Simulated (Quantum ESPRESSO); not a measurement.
# Magnetic state of Mn2N from several starts, part 3 of 3

Aim: find out which collinear order of Mn2N costs least.

Quantum ESPRESSO 7.5; PBE with U = 4 eV on Mn d (ortho-atomic projectors); plane waves with GBRV 1.5 PBE potentials, no spin-orbit coupling.

So far, absolute magnetization (μB): step 2 (run 1 (ferro ++)) 7.63; step 3 (antiferromagnetic, Kohn–Sham states 25, start moments [4.5 …) 8.03.

## Step 5: Start 4: antiferro q=(0,1/2,0) +−+−

The cell is doubled to 6 atoms to hold this order.

The input, pw.in:

```
&CONTROL
  calculation = 'scf'
  prefix = 'pwscf'
  outdir = './tmp'
  pseudo_dir = './pseudo'
  disk_io = 'nowf'
/
&SYSTEM
  ibrav = 0
  celldm(1) = 8
  nat = 6
  ntyp = 3
  ecutwfc = 40
  ecutrho = 280
  nbnd = 46
  occupations = 'smearing'
  smearing = 'fd'
  degauss = 0.00734986
  nspin = 2
  starting_magnetization(1) = 0.3
  starting_magnetization(2) = -0.3
  starting_magnetization(3) = 0
/
&ELECTRONS
  conv_thr = 1.2d-08
  electron_maxstep = 150
  mixing_beta = 0.3
/
ATOMIC_SPECIES
Mn1    54.9380 mn_pbe_v1.5.uspp.F.UPF
Mn2    54.9380 mn_pbe_v1.5.uspp.F.UPF
N      14.0070 n_pbe_v1.2.uspp.F.UPF
CELL_PARAMETERS alat
   0.6671375114776    0.0000000000000    0.0000000000000
  -0.6671375114540    1.1555160655096    0.0000000000000
   0.0000000000000    0.0000000000000    1.0397426677939
ATOMIC_POSITIONS crystal
Mn1     0.3333333300    0.3333333350    0.2451610000
Mn2     0.3333333300    0.8333333350    0.2451610000
Mn1     0.6666666700    0.1666666650    0.7548390000
Mn2     0.6666666700    0.6666666650    0.7548390000
N       0.0000000000    0.0000000000    0.5000000000
N       0.0000000000    0.5000000000    0.5000000000
K_POINTS automatic
8 4 8 0 0 0
HUBBARD {ortho-atomic}
U Mn1-3d 4.0000
U Mn2-3d 4.0000
```

The run is started by

```console
$ OMP_NUM_THREADS=1 mpirun -n 2 pw.x -nk 2 -in pw.in > pw.out
```

The program printed:

```text
     [... lines left out ...]
Program PWSCF v.7.5 starts
     [... lines left out ...]
     number of atoms/cell      =            6
     [... lines left out ...]
     number of electrons       =        70.00
     number of Kohn-Sham states=           46
     kinetic-energy cutoff     =      40.0000  Ry
     charge density cutoff     =     280.0000  Ry
     scf convergence threshold =      1.2E-08
     [... lines left out ...]
      4 Sym. Ops., with inversion, found ( 2 have fractional translation)
     [... lines left out ...]
     number of k points=    86  Fermi-Dirac smearing, width (Ry)=  0.0073
     [... lines left out ...]
     iteration # 14     ecut=    40.00 Ry     beta= 0.30
     [... lines left out ...]
     Magnetic moment per site  (integrated on atomic sphere of radius R)
     atom   1 (R=0.193)  charge= 12.1094  magn=  3.3585
     atom   2 (R=0.193)  charge= 12.1094  magn= -3.3585
     atom   3 (R=0.193)  charge= 12.1094  magn=  3.3585
     atom   4 (R=0.193)  charge= 12.1094  magn= -3.3585
     atom   5 (R=0.193)  charge=  4.4438  magn= -0.0000
     atom   6 (R=0.193)  charge=  4.4438  magn= -0.0000
     [... lines left out ...]
     Tr[ns(  1)] (up, down, total) =   4.67442  0.73913  5.41355
     [... lines left out ...]
     Tr[ns(  2)] (up, down, total) =   0.73914  4.67442  5.41356
     [... lines left out ...]
     Tr[ns(  3)] (up, down, total) =   4.67442  0.73913  5.41355
     [... lines left out ...]
     Tr[ns(  4)] (up, down, total) =   0.73914  4.67442  5.41356
     [... lines left out ...]
     the Fermi energy is    17.6742 ev
!    total energy              =    -884.47164172 Ry
     estimated scf accuracy    <       0.00000001 Ry
     smearing contrib. (-TS)   =      -0.00648811 Ry
     [... lines left out ...]
     total magnetization       =     0.00 Bohr mag/cell
     absolute magnetization    =    16.00 Bohr mag/cell
     convergence has been achieved in  14 iterations
```

Elapsed: 2.8 min, on 2 MPI ranks of Arm Neoverse V2, shared host; peak memory 0.56 GiB; 5.6 min of CPU time.

Numbers from this step:

- smearing term TS: 0.08828 eV
- magnetization: 0 μB
- absolute magnetization: 16.00 μB
- final state: antiferromagnetic
- largest moment: 3.359 μB

## Step 6: Run 5 (no spin polarisation)

The input, pw.in:

```
&CONTROL
  calculation = 'scf'
  prefix = 'pwscf'
  outdir = './tmp'
  pseudo_dir = './pseudo'
  disk_io = 'nowf'
/
&SYSTEM
  ibrav = 0
  celldm(1) = 8
  nat = 3
  ntyp = 2
  ecutwfc = 40
  ecutrho = 280
  nbnd = 25
  occupations = 'smearing'
  smearing = 'fd'
  degauss = 0.00734986
/
&ELECTRONS
  conv_thr = 6d-09
  electron_maxstep = 150
  mixing_beta = 0.3
/
ATOMIC_SPECIES
Mn     54.9380 mn_pbe_v1.5.uspp.F.UPF
N      14.0070 n_pbe_v1.2.uspp.F.UPF
CELL_PARAMETERS alat
   0.6671375114776    0.0000000000000    0.0000000000000
  -0.3335687557270    0.5777580327548    0.0000000000000
   0.0000000000000    0.0000000000000    1.0397426677939
ATOMIC_POSITIONS crystal
Mn      0.3333333300    0.6666666700    0.2451610000
Mn      0.6666666700    0.3333333300    0.7548390000
N       0.0000000000    0.0000000000    0.5000000000
K_POINTS automatic
8 8 8 0 0 0
HUBBARD {ortho-atomic}
U Mn-3d 4.0000
```

The program printed:

```text
     [... lines left out ...]
Program PWSCF v.7.5 starts
     [... lines left out ...]
     number of atoms/cell      =            3
     [... lines left out ...]
     number of electrons       =        35.00
     number of Kohn-Sham states=           25
     kinetic-energy cutoff     =      40.0000  Ry
     charge density cutoff     =     280.0000  Ry
     scf convergence threshold =      6.0E-09
     [... lines left out ...]
     12 Sym. Ops., with inversion, found
     [... lines left out ...]
     number of k points=    65  Fermi-Dirac smearing, width (Ry)=  0.0073
     [... lines left out ...]
     iteration #150     ecut=    40.00 Ry     beta= 0.30
     [... lines left out ...]
     estimated scf accuracy    <       0.00000763 Ry
     [... lines left out ...]
     convergence NOT achieved after 150 iterations: stopping
[key lines of the parts left out:]
total energy              =    -441.84994890 Ry
```

Wall time 2.5 min (2 MPI ranks); peak memory 0.19 GiB.

Residual by cycle:

cycle, log10 residual and a bar from the least value:
```
        1        1.6 ##############################
       15       -2.6 ########
       28       -3.9 #
       42       -3.9 #
       55       -3.9 #
       69       -3.5 ##
       82       -3.0 #####
       96       -3.5 ##
      109       -2.6 ########
      123       -4.0 
      136       -4.0 
      150       -4.0
```

No converged result was reached; the numbers in the log don't describe the system.

After 150 cycles the residual stands at 1.0e-4, against 1.1e-4 at cycle 76 and a least value of 9.8e-5. The cap of 150 cycles in the input ended the loop.

## Step 7: Energies of the orders

An order is kept where moments of 0.15 μB or more survive with the typed signs; meshes match where a doubled cell samples the same k points as the first cell.

Orders:

| start | final state | typed order kept | energy over the lowest (meV a seeded atom) | largest site moment (μB) | net moment (μB a cell of the first run) | mesh matched | CPU time (s) |
| --- | --- | --- | --- | --- | --- | --- | --- |
| ferro ++ | ferromagnetic | yes | 295.1 | 3.266 | 7.161 | yes | 63.41 |
| antiferro +- | antiferromagnetic | yes | 109.5 | 3.378 | 0 | yes | 57.94 |
| antiferro q=(0,0,1/2) +--+ | antiferromagnetic | yes | 225.7 | 3.327 | 0 | yes | 143.9 |
| antiferro q=(0,1/2,0) +-+- | antiferromagnetic | yes | 0 | 3.359 | 0 | yes | 333 |

## Step 8: Occupations of the corrected shells in the lowest state

Occupations of the Hubbard shells:

| block | type | shell | spin | electrons | occupation numbers |
| --- | --- | --- | --- | --- | --- |
| 1 | Mn1 | 3d | up | 4.674 | 0.867 0.891 0.969 0.971 0.976 |
| 1 | Mn1 | 3d | down | 0.7391 | 0.067 0.081 0.099 0.242 0.250 |
| 2 | Mn2 | 3d | up | 0.7391 | 0.067 0.081 0.099 0.242 0.250 |
| 2 | Mn2 | 3d | down | 4.674 | 0.867 0.891 0.969 0.971 0.976 |
| 3 | Mn1 | 3d | up | 4.674 | 0.867 0.891 0.969 0.971 0.976 |
| 3 | Mn1 | 3d | down | 0.7391 | 0.067 0.081 0.099 0.242 0.250 |
| 4 | Mn2 | 3d | up | 0.7391 | 0.067 0.081 0.099 0.242 0.250 |
| 4 | Mn2 | 3d | down | 4.674 | 0.867 0.891 0.969 0.971 0.976 |

## Step 9: Results

| Quantity | Value |
| --- | --- |
| lowest state found | antiferromagnetic (from antiferro q=(0,1/2,0) +-+-) |
| largest site moment | 3.36 μB |
| next state with moments | antiferromagnetic, 109 meV a seeded atom higher |

What this shows: Only these 4 starts were compared; other wavevectors, canted and longer-period orders were not. 1 further start did not converge. Energies are free energies at an electronic temperature of 1160 K, which lowers moments and differences where the moments are itinerant. In another run degenerate orbitals of a corrected shell are partly filled, so under the U its energy may be too high.

[Logs and program files are shortened in this print: banners, set-up blocks, solver, clock and traceback lines can be left out without a mark of their own.]

[Logs are printed without paths, hosts, clocks, repeated set-up lines and the standing remarks that a program may print on its own settings, such as how far it seeks lower states.]

[Hosts, paths, dates, database ids (printed as entryN), source tags and the programs' standing remarks are cut or masked in the printed files.]

[Where a cell is said to come from a database of computed structures, the database is the Materials Project.]
